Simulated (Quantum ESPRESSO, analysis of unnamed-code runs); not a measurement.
# SrCl2 (Fm-3m):V_Sr, the line between charges −1/−2 (Quantum ESPRESSO)

How strongly does a change of charge (−1/−2) at V_Sr couple to the lattice of SrCl2 (Fm-3m)? Model: a cell of 48 host atoms with 1 Sr taken out.

Method: Quantum ESPRESSO plane-wave DFT, PBE, GBRV 1.5 PBE potentials; two charge states of a defect supercell and the line between their minima, in Quantum ESPRESSO 7.5.

## (1) Starting point

The cell holds 47 atoms: 15 Sr and 32 Cl. Its edges and angles: a = 12.192 Å, b = 12.192 Å, c = 12.192 Å, α = 109.5°, β = 109.5°, γ = 109.5°. It derives from SrCl2. Nearest the centre at fractional (0.750, 0.750, 0.500): Cl46 at 3.03 Å, Cl32 at 3.04 Å, Cl47 at 3.04 Å, Cl19 at 3.05 Å, Cl28 at 3.05 Å, Cl26 at 3.06 Å, Cl31 at 3.06 Å, Cl43 at 3.09 Å. The cell carries charge −1.

The host's cell was relaxed beforehand at this level; the supercell's shortest repeat is 12.2 Å, and it is sampled at the zone centre.

## (2) Relaxation at charge −1

Each charge is relaxed from slightly displaced atoms, without symmetry and at a held total moment; a net charge is offset by a uniform background.

Contents of pw.in:

```
&CONTROL
  calculation = 'relax'
  prefix = 'pwscf'
  outdir = './tmp'
  pseudo_dir = './pseudo'
  tprnfor = .true.
  disk_io = 'low'
  nstep = 90
  forc_conv_thr = 0.00047
  etot_conv_thr = 0.0001
/
&SYSTEM
  ibrav = 0
  nat = 47
  ntyp = 2
  ecutwfc = 45
  ecutrho = 360
  nbnd = 196
  occupations = 'smearing'
  smearing = 'fd'
  degauss = 0.00073499
  nspin = 2
  starting_magnetization(1) = 0.05
  starting_magnetization(2) = 0.0714
  tot_magnetization = 1
  tot_charge = -1
  nosym = .true.
/
&ELECTRONS
  conv_thr = 5d-08
  electron_maxstep = 100
  mixing_beta = 0.3
/
&IONS
  ion_dynamics = 'bfgs'
/
ATOMIC_SPECIES
Sr    87.6200 sr_pbe_v1.uspp.F.UPF
Cl    35.4500 cl_pbe_v1.4.uspp.F.UPF
CELL_PARAMETERS angstrom
  -7.0392995247    7.0392995247    7.0392995247
   7.0392995247   -7.0392995247    7.0392995247
   7.0392995247    7.0392995247   -7.0392995247
ATOMIC_POSITIONS angstrom
Sr     0.0043544831    0.0096565014   -0.0061540993
Sr     7.0193022577    3.5279607771   -3.5303656321
Sr     7.0488993578    0.0351311106    0.0089616862
Sr     7.0172769587   -3.5321982055    3.5206263531
Sr     3.5373970436    7.0412244578   -3.5424388134
Sr     3.5585906321    3.4973387499   -0.0099439900
Sr     3.5137971053    0.0307722617    3.5062282772
Sr     3.5195532208   -3.5332926870    7.0314667691
Sr     0.0093584958    7.0389637421    0.0225094177
Sr    -0.0097155454    3.5193415345    3.4974684924
Sr     0.0073213293    0.0172341862    7.0273722223
Sr     7.0545073917    3.4780597283    3.5310036722
Sr    -3.4878697511    7.0430226559    3.5316078514
Sr    -3.5211726057    3.5172761449    7.0438681732
Sr     3.5239171969    7.0470153972    3.4904398110
Cl     1.7564596460    1.7657396692   -1.7365932594
Cl     1.7816664944   -1.7631849641    1.7665190889
Cl     8.7776909684    1.7573587309   -1.7607169123
Cl     8.7855649133   -1.7579893821    1.7433679211
Cl    -1.7425621571    1.7605796192    1.7668353568
Cl     5.2652558649    5.2688465301   -1.7774661114
Cl     5.2571518454    1.7572955721    1.7623946844
Cl     5.2860111404   -1.7672313967    5.2754447199
Cl     1.7438268307    8.7948038746   -1.7771421812
Cl     1.7608959602    5.2625919746    1.7238037036
Cl     1.7903582189    1.7378484488    5.2583255500
Cl     1.7698503940   -1.7636693333    8.7940456971
Cl    -1.7585093494    8.7947060855    1.7592819565
Cl    -1.7810598702    5.2740665351    5.2973336820
Cl    -1.7678549535    1.7591010365    8.7806225496
Cl     5.2926984147    5.2869302113    5.2710313392
Cl     5.2884290025    5.2755202218   -5.3027239353
Cl     5.2888357219    1.7558957598   -1.7456699011
Cl     5.2856593531   -1.7528098259    1.7529192122
Cl     5.2573050138   -5.2629829667    5.2587531864
Cl     1.7603917374    5.2702285991   -1.7863341959
Cl     1.7549661879    1.7622528506    1.7494441274
Cl     1.7878769987   -1.7611101465    5.2778336446
Cl     8.7892416003    1.7514662650    1.7498453497
Cl    -1.8003639129    5.2525354776    1.7527004494
Cl    -1.7503592881    1.7576345733    5.2619879195
Cl     5.2900185487    5.2840033634    1.8057087812
Cl     5.2970118261    1.7276309391    5.2626053686
Cl    -5.2749667363    5.2819053992    5.2850608360
Cl     1.7700675899    8.8076120703    1.7485598786
Cl     1.7670681012    5.2601819539    5.2870224571
Cl     1.7485661526    1.7779245583    8.7918993607
K_POINTS gamma
```

Launch:

```console
> OMP_NUM_THREADS=1 mpirun -n 4 pw.x -in pw.in > pw.out
```

Log:

```text
[shortened: banners, details of potentials and solvers, and blank lines are left out]
     gamma-point specific algorithms are used
     one sub-group per band group will be used
     scalapack distributed-memory algorithm (size of sub-group:  2*  2 procs)
     bravais-lattice index     =            0
     lattice parameter (alat)  =      23.0403  a.u.
     unit-cell volume          =    9415.5334 (a.u.)^3
     number of atoms/cell      =           47
     number of atomic types    =            2
     number of electrons       =       375.00 (up: 188.00, down: 187.00)
     number of Kohn-Sham states=          196
     kinetic-energy cutoff     =      45.0000  Ry
     charge density cutoff     =     360.0000  Ry
     scf convergence threshold =      5.0E-08
     mixing beta               =       0.3000
     number of iterations used =            8  plain     mixing
     energy convergence thresh.=      1.0E-04
     force convergence thresh. =      4.7E-04
     Exchange-correlation=  SLA  PW   PBX  PBC
                           (   1   4   3   4   0   0   0)
     nstep                     =           90
     crystal axes: (cart. coord. in units of alat)
               a(1) = (  -0.577350   0.577350   0.577350 )
               a(2) = (   0.577350  -0.577350   0.577350 )
               a(3) = (   0.577350   0.577350  -0.577350 )
     PseudoPot. # 1 for Sr read from file:
     sr_pbe_v1.uspp.F.UPF
     Pseudo is Ultrasoft + core correction, Zval = 10.0
[...]
PseudoPot. # 2 for Cl read from file:
     cl_pbe_v1.4.uspp.F.UPF
     Pseudo is Ultrasoft + core correction, Zval =  7.0
[...]
atomic species   valence    mass     pseudopotential
     Sr               10.00    87.62000     Sr( 1.00)
     Cl                7.00    35.45000     Cl( 1.00)
     Starting magnetic structure
     atomic species   magnetization
     Sr              0.050
     Cl              0.071
     No symmetry found
     site n.     atom                  positions (alat units)
         1        Sr     tau(   1) = (   0.0003571   0.0007920  -0.0005047  )
         2        Sr     tau(   2) = (   0.5757101   0.2893568  -0.2895540  )
         3        Sr     tau(   3) = (   0.5781376   0.0028814   0.0007350  )
         4        Sr     tau(   4) = (   0.5755440  -0.2897043   0.2887552  )
[...]
number of k points=     1  Fermi-Dirac smearing, width (Ry)=  0.0007
                       cart. coord. in units 2pi/alat
        k(    1) = (   0.0000000   0.0000000   0.0000000), wk =   1.0000000
     Dense  grid:   543309 G-vectors     FFT dimensions: ( 144, 144, 144)
     Smooth grid:   191957 G-vectors     FFT dimensions: ( 100, 100, 100)
     Generating pointlists ...
     new r_m :   0.1012 (alat units)  2.3323 (a.u.) for type    1
     new r_m :   0.1012 (alat units)  2.3323 (a.u.) for type    2
     starting charge     373.4949, renormalised to     375.0000
     Self-consistent Calculation
     iteration #  1     ecut=    45.00 Ry     beta= 0.30
     total energy              =   -2125.18059755 Ry
     estimated scf accuracy    <       2.24101754 Ry
     total magnetization       =     1.00 Bohr mag/cell
     absolute magnetization    =     2.38 Bohr mag/cell
     iteration #  2     ecut=    45.00 Ry     beta= 0.30
     total energy              =   -2125.25850044 Ry
     estimated scf accuracy    <       0.47763419 Ry
     total magnetization       =     1.00 Bohr mag/cell
[...]
c_bands:  3 eigenvalues not converged
     c_bands:  3 eigenvalues not converged
[...]
c_bands:  1 eigenvalues not converged
[...]
[... 145 further cycles ...]
[...]
iteration #  9     ecut=    45.00 Ry     beta= 0.30
     total energy              =   -2125.42124672 Ry
     estimated scf accuracy    <          1.1E-09 Ry
     total magnetization       =     1.00 Bohr mag/cell
     absolute magnetization    =     1.10 Bohr mag/cell
     iteration # 10     ecut=    45.00 Ry     beta= 0.30
     Magnetic moment per site  (integrated on atomic sphere of radius R)
     atom   1 (R=0.100)  charge=  7.8114  magn= -0.0004
     atom   2 (R=0.100)  charge=  7.8115  magn= -0.0004
     atom   3 (R=0.100)  charge=  7.8112  magn= -0.0004
     atom   4 (R=0.100)  charge=  7.8118  magn= -0.0004
[...]
End of self-consistent calculation
 ------ SPIN UP ------------
          k = 0.0000 0.0000 0.0000 ( 24039 PWs)   bands (ev):
   -30.4459 -30.4456 -30.4453 -30.3756 -30.3750 -30.3740 -30.3730 -30.3724
   -30.3712 -30.3710 -30.3710 -30.3704 -30.3697 -30.3693 -30.3687 -12.6800
   -12.6794 -12.6792 -12.5926 -12.5924 -12.5921 -12.5641 -12.5641 -12.5637
   -12.5522 -12.5517 -12.5515 -12.5512 -12.5421 -12.5421 -12.4856 -12.4799
[...]
------ SPIN DOWN ----------
          k = 0.0000 0.0000 0.0000 ( 24039 PWs)   bands (ev):
   -30.4464 -30.4460 -30.4458 -30.3760 -30.3754 -30.3744 -30.3733 -30.3727
   -30.3716 -30.3714 -30.3714 -30.3708 -30.3701 -30.3697 -30.3691 -12.6777
   -12.6771 -12.6769 -12.5917 -12.5914 -12.5912 -12.5630 -12.5629 -12.5625
   -12.5497 -12.5491 -12.5489 -12.5476 -12.5414 -12.5413 -12.4831 -12.4785
[...]
the spin up/dw Fermi energies are     4.0040    2.6924 ev
!    total energy              =   -2125.42124672 Ry
     estimated scf accuracy    <          3.7E-10 Ry
     smearing contrib. (-TS)   =      -0.00000305 Ry
     internal energy E=F+TS    =   -2125.42124368 Ry
     The total energy is F=E-TS. E is the sum of the following terms:
     one-electron contribution =    -529.50243080 Ry
     hartree contribution      =     393.65626720 Ry
     xc contribution           =    -578.48733510 Ry
     ewald contribution        =   -1411.08774498 Ry
     total magnetization       =     1.00 Bohr mag/cell
     absolute magnetization    =     1.10 Bohr mag/cell
     convergence has been achieved in  10 iterations
     Forces acting on atoms (cartesian axes, Ry/au):
     atom    1 type  1   force =    -0.00002424   -0.00036586    0.00002394
     atom    2 type  1   force =    -0.00012751    0.00018431   -0.00008395
     atom    3 type  1   force =     0.00000917    0.00021492    0.00035459
     atom    4 type  1   force =    -0.00005290   -0.00007755    0.00009889
[...]
Total force =     0.002171     Total SCF correction =     0.000045
     Energy error            =      9.4E-05 Ry
     Gradient error          =      4.4E-04 Ry/Bohr
     bfgs converged in  16 scf cycles and  15 bfgs steps
     (criteria: energy <  1.0E-04 Ry, force <  4.7E-04 Ry/Bohr)
     End of BFGS Geometry Optimization
     Final energy             =   -2125.4212467233 Ry
Begin final coordinates
ATOMIC_POSITIONS (angstrom)
Sr              -0.0376221946       -0.0373612550       -0.0063574625
Sr               7.0029131399        3.5162813755       -3.5635648103
Sr               7.0787580555       -0.0418954593       -0.0084513624
Sr               7.0790744649       -3.5205101113        3.4743888886
[...]
End final coordinates
   JOB DONE.
```

Wall time 40 min (4 MPI ranks of Arm Neoverse V1, shared host); peak memory 3.4 GiB; 2.7 h of CPU time.

Relaxation path:

| step | energy less that of the first step (eV) |
| --- | --- |
| 0 | 0.0000 |
| 1 | -0.0703 |
| 2 | -0.1395 |
| 3 | -0.2273 |
| 4 | -0.3214 |
| 5 | -0.3757 |
| 6 | -0.3777 |
| 7 | -0.3802 |
| 8 | -0.3842 |
| 9 | -0.3894 |
| 10 | -0.3950 |
| 11 | -0.3984 |
| 12 | -0.3989 |
| 13 | -0.3997 |
| 14 | -0.4010 |
| 15 | -0.4022 |

The atoms that moved most (Å):

| atom | dx | dy | dz | length |
| --- | --- | --- | --- | --- |
| Cl46 | -0.085 | 0.097 | -0.096 | 0.160 |
| Cl47 | -0.064 | -0.099 | 0.084 | 0.145 |
| Cl32 | 0.071 | 0.077 | 0.095 | 0.141 |
| Cl28 | 0.079 | -0.081 | 0.076 | 0.137 |
| Cl26 | -0.105 | -0.056 | -0.059 | 0.133 |
| Cl19 | -0.062 | 0.072 | 0.086 | 0.128 |
| Cl31 | 0.066 | 0.068 | -0.076 | 0.122 |
| Cl43 | 0.067 | -0.049 | -0.063 | 0.104 |

Levels next to the filling edge at the end (bands from 1, the run's own zero):

| spin | band | energy (eV) | filled by count |
| --- | --- | --- | --- |
| up | 184 | 2.496 | yes |
| up | 185 | 2.497 | yes |
| up | 186 | 2.545 | yes |
| up | 187 | 2.545 | yes |
| up | 188 | 2.670 | yes |
| up | 189 | 7.846 | no |
| up | 190 | 8.098 | no |
| up | 191 | 8.098 | no |
| up | 192 | 8.218 | no |
| up | 193 | 8.679 | no |
| down | 183 | 2.563 | yes |
| down | 184 | 2.563 | yes |
| down | 185 | 2.595 | yes |
| down | 186 | 2.596 | yes |
| down | 187 | 2.597 | yes |
| down | 188 | 2.777 | no |
| down | 189 | 7.852 | no |
| down | 190 | 8.100 | no |
| down | 191 | 8.100 | no |
| down | 192 | 8.230 | no |

First to last step the energy falls by 0.402 eV; the largest move, 0.16 Å, is that of Cl46.

## (3) Relaxation at charge −2

The state with one electron more starts from the ideal cell with other random displacements.

Contents of pw.in:

```
&CONTROL
  calculation = 'relax'
  prefix = 'pwscf'
  outdir = './tmp'
  pseudo_dir = './pseudo'
  tprnfor = .true.
  disk_io = 'low'
  nstep = 90
  forc_conv_thr = 0.00047
  etot_conv_thr = 0.0001
/
&SYSTEM
  ibrav = 0
  nat = 47
  ntyp = 2
  ecutwfc = 45
  ecutrho = 360
  nbnd = 196
  occupations = 'smearing'
  smearing = 'fd'
  degauss = 0.00073499
  tot_charge = -2
  nosym = .true.
/
&ELECTRONS
  conv_thr = 5d-08
  electron_maxstep = 100
  mixing_beta = 0.5
/
&IONS
  ion_dynamics = 'bfgs'
/
ATOMIC_SPECIES
Sr    87.6200 sr_pbe_v1.uspp.F.UPF
Cl    35.4500 cl_pbe_v1.4.uspp.F.UPF
CELL_PARAMETERS angstrom
  -7.0392995247    7.0392995247    7.0392995247
   7.0392995247   -7.0392995247    7.0392995247
   7.0392995247    7.0392995247   -7.0392995247
ATOMIC_POSITIONS angstrom
Sr    -0.0027817001   -0.0202687773    0.0143417361
Sr     7.0483790848    3.5176973803   -3.5140619546
[... 16 atom lines left out ...]
Cl     8.8149752769   -1.7767776296    1.7599279177
[... 8 atom lines left out ...]
Cl    -1.7538545465    8.8210792483    1.7550141467
[... 2 atom lines left out ...]
Cl     5.2651220344    5.2663275016    5.2864556218
Cl     5.3005817325    5.2711477651   -5.3005173357
[... 13 atom lines left out ...]
Cl     1.7702520331    5.2746504943    5.2837210297
Cl     1.7730083945    1.7271313752    8.7991792808
K_POINTS gamma
```

Log:

```text
[shortened: banners, details of potentials and solvers, and blank lines are left out]
[banner, memory and clock lines left out]
     gamma-point specific algorithms are used
     one sub-group per band group will be used
     bravais-lattice index     =            0
     lattice parameter (alat)  =      23.0403  a.u.
     unit-cell volume          =    9415.5334 (a.u.)^3
     number of atoms/cell      =           47
     number of atomic types    =            2
     number of electrons       =       376.00
     number of Kohn-Sham states=          196
     kinetic-energy cutoff     =      45.0000  Ry
     charge density cutoff     =     360.0000  Ry
     scf convergence threshold =      5.0E-08
     mixing beta               =       0.5000
     number of iterations used =            8  plain     mixing
     energy convergence thresh.=      1.0E-04
     force convergence thresh. =      4.7E-04
     Exchange-correlation=  SLA  PW   PBX  PBC
                           (   1   4   3   4   0   0   0)
     nstep                     =           90
     crystal axes: (cart. coord. in units of alat)
               a(1) = (  -0.577350   0.577350   0.577350 )
               a(2) = (   0.577350  -0.577350   0.577350 )
               a(3) = (   0.577350   0.577350  -0.577350 )
     PseudoPot. # 1 for Sr read from file:
     sr_pbe_v1.uspp.F.UPF
     Pseudo is Ultrasoft + core correction, Zval = 10.0
[...]
PseudoPot. # 2 for Cl read from file:
     cl_pbe_v1.4.uspp.F.UPF
     Pseudo is Ultrasoft + core correction, Zval =  7.0
[...]
atomic species   valence    mass     pseudopotential
[...]
iteration #  9     ecut=    45.00 Ry     beta= 0.50
[...]
k = 0.0000 0.0000 0.0000 ( 24039 PWs)   bands (ev):
   -30.8091 -30.7649 -30.7164 -30.4886 -30.4678 -30.4480 -30.4450 -30.4268
[...]
the Fermi energy is     3.7349 ev
!    total energy              =   -2125.15601860 Ry
     estimated scf accuracy    <       0.00000003 Ry
[...]
convergence has been achieved in   9 iterations
     Forces acting on atoms (cartesian axes, Ry/au):
     atom    1 type  1   force =    -0.01804702   -0.01626580   -0.00013051
[...]
Total force =     0.116309     Total SCF correction =     0.000512
[...]
number of scf cycles    =   1
     number of bfgs steps    =   0
     energy             new  =   -2125.1560185964 Ry
     new trust radius        =       0.0283122220 bohr
[...]
ATOMIC_POSITIONS (angstrom)
Sr              -0.0123317731       -0.0288762664        0.0142726754
[...]
Self-consistent Calculation
[...]
k = 0.0000 0.0000 0.0000 ( 24039 PWs)   bands (ev):
   -30.4447 -30.4446 -30.4440 -30.4070 -30.4051 -30.4043 -30.4038 -30.4032
[...]
the Fermi energy is     3.9606 ev
!    total energy              =   -2125.21562678 Ry
[...]
convergence has been achieved in   5 iterations
     Forces acting on atoms (cartesian axes, Ry/au):
     atom    1 type  1   force =     0.00015945   -0.00006576    0.00001744
[...]
Total force =     0.001542     Total SCF correction =     0.000018
[...]
bfgs converged in  19 scf cycles and  18 bfgs steps
[...]
End of BFGS Geometry Optimization
     Final energy             =   -2125.2156267804 Ry
[...]
ATOMIC_POSITIONS (angstrom)
Sr              -0.0553023890       -0.0533564227        0.0019266366
```

Wall time 20 min (4 MPI ranks); peak memory 3.1 GiB; 80 min of CPU time.

(Continued in part 2 of 2.)

[Logs are printed without paths, hosts, clocks, repeated set-up lines and the standing remarks that a program may print on its own settings, such as how far it seeks lower states.]

[Hosts, paths, dates, database ids (printed as entryN), source tags and the programs' standing remarks are cut or masked in the printed files.]
